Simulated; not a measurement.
## Formation energy and levels of the interstitial Mg_i (void) in SiC (P6_3mc)

Wanted: the transition levels of a interstitial in SiC (P6_3mc), from a cell of 108 host atoms with 1 Mg put in.

Calculated with an electronic-structure code; place-levels on r2SCAN runs: charge-transition levels and formation energies with image-charge correction and potential alignment at the atomic sites; PAW set soft_1.

Experimental background.

For SiC, 6H (bulk crystal, literature), “Charge spill-out and work function of few-layer graphene on SiC(0001)” (2018, arxiv:1806.04908) quotes earlier work: band gap (indirect gap, experimental literature value) 3.03 eV [Literature value cited in passing in the theory part; temperature and measurement method …].

### 1. Starting point

The cell holds 109 atoms: 54 Si, 54 C and 1 Mg. Its edges and angles: a = 9.236 Å, b = 9.236 Å, c = 15.108 Å, α = 90.0°, β = 90.0°, γ = 120.0°. It derives from SiC (space group P6_3mc). Nearest the centre at fractional (0.111, 0.222, 0.437): Mg109 at 0.00 Å, Si5 at 2.01 Å, Si53 at 2.01 Å, Si17 at 2.01 Å, C8 at 2.01 Å, C56 at 2.01 Å, C20 at 2.01 Å, Si74 at 2.37 Å.

Known beforehand: the electronic dielectric constant, (7.09, 7.09, 7.35), and the static one, (10.43, 10.43, 10.95), computed on the host (DFPT, PBEsol, on the r2SCAN cell), and a cell off the functional's own equilibrium shifts the ionic part.

The cell's shortest repeat is 9.2 Å.

### 2. The runs of each charge state

A transition level is the Fermi level at which two charge states cost the same, so each charge needs its own total energy, at its own relaxed structure.

Random displacements of about 0.05 Å break the site symmetry at the start, so that the relaxation can reach a distorted minimum if there is one. Forces are taken at one point at (¼, ¼, ¼). The cell holds 1 electron fewer than the neutral one, with a uniform background that keeps it neutral on the whole. The electron count is odd, so at least one spin is unpaired; this run locks the moment at 1 μB.

The sampling was tested on the host first: at the k-points planned (1x1x1 shifted 0.25 0.25 0.25) its energy lies -0.041 eV an atom from the dense-mesh value, a large miss, so this sampling is coarse for the host.

One of the inputs; charge, spin and start change from state to state.

Input file qp1_M1.relax/input.yaml:

```yaml
crystal:
  lattice:
    - [3.07866498, 0.0, 0.0]
    - [-1.53933249, 2.66620208, 0.0]
    - [0.0, 0.0, 15.1078644]
  atoms:
    - { symbol: Si, position: [0.33333333, 0.66666667, 0.8329854] }
    - { symbol: Si, position: [0.66666667, 0.33333333, 0.3329854] }
    - { symbol: Si, position: [0.66666667, 0.33333333, 0.66650102] }
    - { symbol: Si, position: [0.33333333, 0.66666667, 0.16650102] }
    - { symbol: Si, position: [0.0, 0.0, 0.49972248] }
    - { symbol: Si, position: [0.0, 0.0, 0.99972248] }
    - { symbol: C, position: [0.0, 0.0, 0.87436694] }
    - { symbol: C, position: [0.0, 0.0, 0.37436694] }
    - { symbol: C, position: [0.33333333, 0.66666667, 0.70799668] }
    - { symbol: C, position: [0.66666667, 0.33333333, 0.20799668] }
    - { symbol: C, position: [0.66666667, 0.33333333, 0.54152848] }
    - { symbol: C, position: [0.33333333, 0.66666667, 0.04152848] }
  supercell: [3, 3, 1]
  defects:
    - { interstitial: { symbol: Mg, position: [0.111111, 0.222222, 0.437048] } }
total_charge: 1
basis:
  ecutwfc: 500
  xc_grid: 2
hamiltonian:
  xc: r2scan
  pseudopotentials: { kind: paw, paw: { folder: soft_1 } }
kpoints:
  mp_grid: { grid: [1, 1, 1], shift: [0.25, 0.25, 0.25] }
magnetization:
  spin_polarized: true
  initial_magnetization: 1
  spin_locking: { lock_magnetization: hard }
scf:
  occupations: { method: fixed }
  max_iter: 100
output:
  forces: true
  charged_corrections:
    epsilon: [7.09, 7.09, 7.35]
    static_epsilon: [10.43, 10.43, 10.95]
relax:
  f_tol: 0.02
  max_steps: 80
  random_displacement: { amplitude: 0.05, seed: 441 }
checkpoint:
  write: "../qp1_M1.relax.run"
  compress: false
  write_wavefunctions: true
  write_every: 100000
```

Command:

```console
$ dft run input.yaml --threads 4 --pin off --max-ram 15073MiB --backend cpu --events-out ev --progress --plain --runs-dir out
```

Defect states can disperse in a cell of this size, so the energy is taken again at a 2×2×2 shifted mesh, on the relaxed structure.

The run of this state that the levels use, under r2SCAN:

Input file qp1_M1.point/input.yaml:

```yaml
crystal:
  checkpoint: "../qp1_M1.relax.run"
  host: checkpoint
total_charge: 1
basis:
  ecutwfc: 500
  xc_grid: 2
hamiltonian:
  xc: r2scan
  pseudopotentials: { kind: paw, paw: { folder: soft_1 } }
kpoints:
  mp_grid: { grid: [2, 2, 2], shift: [0.5, 0.5, 0.5] }
magnetization:
  spin_polarized: true
  initial_magnetization: 1
  spin_locking: { lock_magnetization: hard }
scf:
  occupations: { method: fermi_dirac, width: 0.01 }
  max_iter: 100
output:
  forces: true
  eigenvalues: true
  charged_corrections:
    epsilon: [7.09, 7.09, 7.35]
    static_epsilon: [10.43, 10.43, 10.95]
    defect_position: [0.111111, 0.222222, 0.437048]
  eigenstates: { localisation: true }
  populations: true
  efg: {}
checkpoint:
  read: "../qp1_M1.relax.run"
  write: "../qp1_M1.point.run"
  compress: false
  write_wavefunctions: false
  write_every: 100000
```

Relaxations under r2SCAN at one point at (¼, ¼, ¼); times on 4 threads of Arm Neoverse V1, shared host:

```
charge  moment (μB)  occupations    outcome  steps  largest displacement against the far atoms (Å)     time
     0            0        fixed  converged     12                                            0.24  6.8 min
    +1            1        fixed  converged     10                                            0.23   14 min
    +2            0        fixed  converged      7                                            0.21  4.2 min
     0            2        fixed  converged      6                                            0.24  9.5 min
```

Single points under r2SCAN at a 2×2×2 shifted mesh; times on 4 threads of Arm Neoverse V1, shared host:

```
charge  moment (μB)  occupations    outcome     time
     0            0  fermi-dirac  converged  4.9 min
    +1            1  fermi-dirac  converged   11 min
    +2            0  fermi-dirac  converged  3.5 min
     0            2  fermi-dirac  converged   10 min
```

Distances (Å) from Mg109 to the nearest atoms after relaxation with r2SCAN:

```
charge  moment (μB)      1.      2.      3.       4.       5.       6.
     0            0  C 2.02  C 2.02  C 2.03  Si 2.24  Si 2.25  Si 2.26
     0            2  C 2.02  C 2.02  C 2.03  Si 2.24  Si 2.25  Si 2.25
    +1            1  C 2.02  C 2.02  C 2.03  Si 2.24  Si 2.25  Si 2.25
    +2            0  C 2.02  C 2.02  C 2.02  Si 2.24  Si 2.24  Si 2.24
```

### 3. Levels against the band edges, r2SCAN

A charged cell interacts with its images and the background, and its potential has another zero than the host's. place-levels removes the first by a point-charge model, screened by the static dielectric constant since the ions have relaxed around the charge, and the second by comparing potentials at atoms far from the defect.

The host is a run of the defect-free crystal in the same cutoffs, grids and k-points, so that basis and sampling errors cancel in part in the differences. The host is run in a cell of 12 atoms on a matching mesh. Its band edges are searched through the zone by a band path, so the gap is smaller than, or equal to, that on the mesh. Chemical potentials are energies per atom of Mg (hcp), run with the same functional and cutoff.

Input file levels.point.yaml:

```yaml
host:
  run: host.point.run
states: [q0.point.run, qp1_M1.point.run, qp2.point.run, q0_M2.point.run]
geometry_from:
  q0.point.run: q0.relax.run
  qp1_M1.point.run: qp1_M1.relax.run
  qp2.point.run: qp2.relax.run
  q0_M2.point.run: q0_M2.relax.run
  host.point.run: host.relax.run
chemical_potentials:
  Mg:
    energy: -1926.407918
    dataset: "<sha256 of the dataset>"
epsilon: [7.09, 7.09, 7.35]
static_epsilon: [10.43, 10.43, 10.95]
vertical:
  - { from: qp1_M1.point.run, to: qp1_M1.point_neutral.run }
  - { from: qp2.point.run, to: qp2.point_neutral.run }
```

Command:

```console
$ dft place-levels levels.point.yaml -- --threads 4 --pin off --max-ram 15073MiB
```

Numbers of over 12 decimals in the logs are rounded to 6 here.

The program printed:

```text
[... repeated set-up lines and file paths are left out, and long positions are rounded to six places ...]
(+2/+1) 2.141 eV above the valence edge, 0.228 eV under the conduction edge
(+1/0) 2.428 eV above the valence edge, in the conduction band
formation energy of charge +2: +3.123 eV with the Fermi level at the valence edge
formation energy of charge +1: +5.264 eV with the Fermi level at the valence edge
formation energy of charge 0: +7.692 eV with the Fermi level at the valence edge
vertical +1 to 0: no energy, since no alignment is typed
  the change from vertical[0].from (qp1_M1.point.run) to vertical[0].to (qp1_M1.point_neutral.run): by its potential at epsilon [7.09, 7.09, 7.35] it stands at 0.054 0.279 0.487, with an rms radius of about 6.5 Å (3.5 3.5 4.3 Å across the planes of the cell's [...]
vertical +2 to 0: no energy, since no alignment is typed
  the change from vertical[1].from (qp2.point.run) to vertical[1].to (qp2.point_neutral.run): by its potential at epsilon [7.09, 7.09, 7.35] it stands at 0.045 0.287 0.475, with an rms radius of about 6.4 Å (3.4 3.4 4.2 Å across the planes of the cell's [...]
  edges by r2scan, gap 2.368 eV; the host is sampled to repeats of 18.47 Å
  the defect's cells are sampled to repeats of 18.47 Å, like sampling
  charge +2: -50074.0859 eV with its correction of +0.946 eV, at epsilon [10.43, 10.43, 10.95], aligned at sites: +0.1398 eV, mean over 76 atomic sites at or beyond 4.62 Å from the defect at [0.1111, 0.2222, 0.4370], with -0.000009 for the charge's moments [...]
  charge +1: -50062.5108 eV with its correction of +0.356 eV, at epsilon [10.43, 10.43, 10.95], aligned at sites: +0.1894 eV, mean over 76 atomic sites at or beyond 4.62 Å from the defect at [0.1111, 0.2222, 0.4370], with +0.000000 for the charge's moments [...]
  states[1] (qp1_M1.point.run): levels filled in part (TS 0.004 eV): its energy is of no whole electron's
  charge 0: +0.000 eV for its dipole among its images, -0.000 omitted
  states[0] (q0.point.run): levels filled in part (TS 0.008 eV): its energy is of no whole electron's
  charge 0: states[3] (q0_M2.point.run) stands 0.042 eV higher, with a moment of 2.00 μB against 0.00
  of states[2] (qp2.point.run): how wide its charge is, is not read beside other atoms or cores, and a band state would take no correction. [...]
  of states[1] (qp1_M1.point.run): how wide its charge is, is not read beside other atoms or cores, and a band state would take no correction. [...]
  of states[0] (q0.point.run): its alignment with the host at atomic sites is doubtful: the mean over the far sites moves by -0.1522 eV from their farther parts to their nearer, more than 0.05 eV. [...]
  of states[3] (q0_M2.point.run): its alignment with the host at atomic sites is doubtful: the mean over the far sites moves by -0.1619 eV from their farther parts to their nearer, more than 0.05 eV. [...]
  vertical[0].from (qp1_M1.point.run): levels filled in part (TS 0.004 eV): its energy is of no whole electron's
  of vertical[0].from (qp1_M1.point.run): its sublattices stand up to 0.0259 Å off the host's, which by the two runs' forces adds about +0.02 eV to its energy against the host's, and moves the band edges: relax the crystal first, and build the cells on it; [...]
  vertical[0].to (qp1_M1.point_neutral.run): levels filled in part (TS 0.009 eV): its energy is of no whole electron's
  of vertical[1].from (qp2.point.run): it parts from the run at its places by a charge that spreads by about 3.4 Å along one vector (1.4 Å or more is wide), by its potential at epsilon [7.09, 7.09, 7.35], taken for that of held ions (one typed too small [...]
  vertical[1].to (qp2.point_neutral.run): levels filled in part (TS 0.008 eV): its energy is of no whole electron's
```

It took 0.55 s on 4 threads of Arm Neoverse V1, shared host.

Levels between the charges placed, in eV above the valence top:

```
        gap (eV)  (+2/+1)  (+1/0)
r2SCAN      2.37     2.14    2.43
```

Corrections by state:

```
charge  moment (μB)  image terms and alignment (eV)  band filling (eV)                                  ε used  over the lowest of its charge, as the program ranks them, band filling apart (eV)
    +2          0.0                           0.946                  -  principal values (10.43, 10.43, 10.95)                                                                              0.000
    +1          1.0                           0.356                  -  principal values (10.43, 10.43, 10.95)                                                                              0.000
     0          0.0                           0.000                  -                                       -                                                                              0.000
     0          2.0                           0.000                  -                                       -                                                                              0.042
```

The charged structures listed were also run neutral, and place-levels reads from each pair, by the potential or the spins, how wide the charge is by which they differ; that can be the carrier of either run.

```
charge  rms radius (Å)  spread where it is widest against the cell (Å)  wide from (Å)  reading
    +2             6.4                                            3.45           1.39     wide
    +1             6.5                                            3.47           1.39     wide
```

The neutral runs of these pairs need not share the spin of the lowest neutral state, and very wide values only mean spread over the cell.

From the program's caveats on the states, each cut to its opening words:

- charge +2, +1 (1 μB): how wide its charge is, is not read beside other atoms or cores, and a band state would take no correction
- charge +1 (1 μB): its alignment with the host at atomic sites is doubtful: the mean over the far sites moves by -0.0898 eV from their farther parts to their nearer, more than [...]
- charge +1 (1 μB): the host's ions (past the first shell or, of a walk that freed a part, those that it held) aren't shown at rest: they stand up to 0.104 Å off their sites, 2.75 [...]
- charge +1 (1 μB): its sublattices stand up to 0.0259 Å off the host's, which by the two runs' forces adds about +0.02 eV to its energy against the host's, and moves the band [...]
- charge +1 (1 μB): its moments are held at its close (magnetization.spin_locking), by a field of 0.051 eV a Bohr magneton, and its energy and levels are of the state that this [...]
- charge +1 (1 μB), 0 (2 μB): flagged: stability check not made
- charge 0: its alignment with the host at atomic sites is doubtful: the mean over the far sites moves by -0.1522 eV from their farther parts to their nearer, more than [...]
- charge 0: its sublattices stand up to 0.0301 Å off the host's, which by the two runs' forces adds about +0.07 eV to its energy against the host's, and moves the band [...]
- charge 0: its displacements don't fall off away from the defect: farther atoms stand 0.014 Å off the host's places
- charge 0 (2 μB): its alignment with the host at atomic sites is doubtful: the mean over the far sites moves by -0.1619 eV from their farther parts to their nearer, more than [...]
- charge 0 (2 μB): its sublattices stand up to 0.0243 Å off the host's, which by the two runs' forces adds about +0.04 eV to its energy against the host's, and moves the band [...]
- charge 0 (2 μB): its displacements don't fall off away from the defect: farther atoms stand 0.012 Å off the host's places
- charge 0 (2 μB): its moments are held at its close (magnetization.spin_locking), by a field of 0.052 eV a Bohr magneton, and its energy and levels are of the state that this [...]

The host's formation energy from the elements is -0.356 eV per atom; it sets how far the chemical potentials can move.

Limit set by the element alone; other compounds of these elements are not counted. Chemical potentials from the elements' reference states: C 0.00 eV, Si -0.71 eV, Mg 0.00 eV. Formation energies (C-rich), with the Fermi level at the valence top and at the conduction bottom (gap 2.37 eV):

```
charge  at valence top (eV)  at conduction bottom (eV)  correction included (eV)
    +2                 3.12                       7.86                      0.95
    +1                 5.26                       7.63                      0.36
     0                 7.69                       7.69                      0.00
```

```csv
Fermi level (eV),lowest formation energy (eV)
0.00,3.12
0.22,3.55
0.43,3.98
0.65,4.41
0.86,4.84
1.08,5.27
1.29,5.71
1.51,6.14
1.72,6.57
1.94,7.00
2.15,7.42
2.37,7.63
```

Limit set by the element alone; other compounds of these elements are not counted. Chemical potentials from the elements' reference states: Si 0.00 eV, C -0.71 eV, Mg 0.00 eV. Formation energies (Si-rich), with the Fermi level at the valence top and at the conduction bottom (gap 2.37 eV):

```
charge  at valence top (eV)  at conduction bottom (eV)  correction included (eV)
    +2                 3.12                       7.86                      0.95
    +1                 5.26                       7.63                      0.36
     0                 7.69                       7.69                      0.00
```

Fermi level (eV), lowest formation energy (eV) and a bar from the least value:
```
     0.00       3.12 
     0.22       3.55 ###
     0.43       3.98 ######
     0.65       4.41 #########
     0.86       4.84 ###########
     1.08       5.27 ##############
     1.29       5.71 #################
     1.51       6.14 ####################
     1.72       6.57 #######################
     1.94       7.00 ##########################
     2.15       7.42 #############################
     2.37       7.63 ##############################
```

### 4. The same at the relaxations' own k-points

The relaxations' own energies give the levels at their sampling, for comparison.

Input file levels.relax_mesh.yaml:

```yaml
host:
  run: host.relax.run
states: [q0.relax.run, qp1_M1.relax.run, qp2.relax.run, q0_M2.relax.run]
chemical_potentials:
  Mg:
    energy: -1926.407918
    dataset: "<sha256 of the dataset>"
```

Command:

```console
$ dft place-levels levels.relax_mesh.yaml -- --threads 4 --pin off --max-ram 15073MiB
```

The program printed:

```text
(+2/+1) 2.228 eV above the valence edge, 0.150 eV under the conduction edge
(+1/0) 2.424 eV above the valence edge (+2.493 eV without the band-filling correction), in the conduction band
formation energy of charge +2: +3.079 eV with the Fermi level at the valence edge
formation energy of charge +1: +5.307 eV with the Fermi level at the valence edge
formation energy of charge 0: +7.730 eV with the Fermi level at the valence edge
  edges by r2scan, gap 2.378 eV; the host is sampled to repeats of 16.00 Å
[... the lines on each state left out ...]
```

Run time: 0.19 s. Hardware: 4 threads.

Levels between neighbouring charges, in eV above the valence top:

```
                        gap (eV)  (+2/+1)  (+1/0)
one point at (¼, ¼, ¼)      2.38     2.23    2.42
  a 2×2×2 shifted mesh      2.37     2.14    2.43
```

Going from one point at (¼, ¼, ¼) to a 2×2×2 shifted mesh moves the levels that carry no band-filling term by up to 0.09 eV and formation energies against the elements by up to 0.04 eV; band-filling terms, which differ between samplings, are in these energies.

### 5. Results

```json
{
 "gap of the host": "2.37 eV (r2SCAN)",
 "level (plus 2/plus 1)": "2.14 eV above the valence top",
 "level (plus 1/0)": "2.43 eV above the valence top, past the conduction bottom",
 "lowest of the charges placed, just above the valence top (0.02 eV)": "+2",
 "lowest of the charges placed, just below the conduction bottom (0.02 eV)": "+1",
 "lowest formation energy at mid-gap of the charges run, C-rich": "5.49 eV",
 "lowest formation energy at mid-gap of the charges run, Si-rich": "5.49 eV",
 "standing of these levels": "doubtful, see below"
}
```

In words: Of the charges placed (0, +1 and +2), the lowest changes at 2.14 eV (+2/+1) above the valence top, in a gap of 2.37 eV. A neutral run at a charged structure lies 0.06 eV below the neutral state placed. Unless it holds a band carrier, charge 0 isn't at its lowest here, and with that energy the steps would read (+1/0) 2.37 eV, which can change which charges are lowest. (+2/+1) lies nearer to a band edge than the share of the finite-size correction in it (0.59 eV), and that correction holds for a localised charge alone. (+1/0) lies 0.06 eV from a band edge, less than the doubt on such levels. Charges above +2 and below 0 were not placed, so these runs say nothing of levels that involve them. States placed: +2 at 0 μB; +1 at 1 μB; 0 at 0 μB and 2 μB. Other spin states or structures, where not listed, weren't placed. Mg is taken at its element; compounds, which aren't counted here, bound the chemical potentials and would shift these formation energies. Going from one point at (¼, ¼, ¼) to a 2×2×2 shifted mesh moves the levels that carry no band-filling term by up to 0.09 eV and formation energies against the elements by up to 0.04 eV; band-filling terms, which differ between samplings, are in these energies. The program doubts the alignment of potentials for at least one state, a sign that the cell is small. What this leaves open: r2SCAN makes the gap too small and tends to spread out bound carriers; force components of up to 0.25 eV/Å remain in a run at the final settings.

Comparison with the measured values:

```
                             quantity  measured           r2SCAN
band gap (least gap of the host) (eV)      3.03  2.37 (-0.66 eV)
```

Measured values from arxiv:1806.04908 (2018).

**Verdict.** The band gap is off by -0.66 eV: a clear miss. Local and semilocal functionals usually give gaps below the measured ones. Zero-point and thermal motion shift the measured gap.

[Logs are printed without paths, hosts, clocks, repeated set-up lines and the standing remarks that a program may print on its own settings, such as how far it seeks lower states.]

[Hosts, paths, dates, database ids (printed as entryN), source tags and the programs' standing remarks are cut or masked in the printed files.]

[Where a table of states has a column of steps, it counts the stored structures, which are thinned; the runs took as many ionic steps or more.]

[A defect's name tells the site on which it was built; relaxed atoms can leave that site.]

[For some hosts the program warned that the k-mesh of the response run may be too coarse for force constants and the static dielectric constant; such warnings are not shown here.]
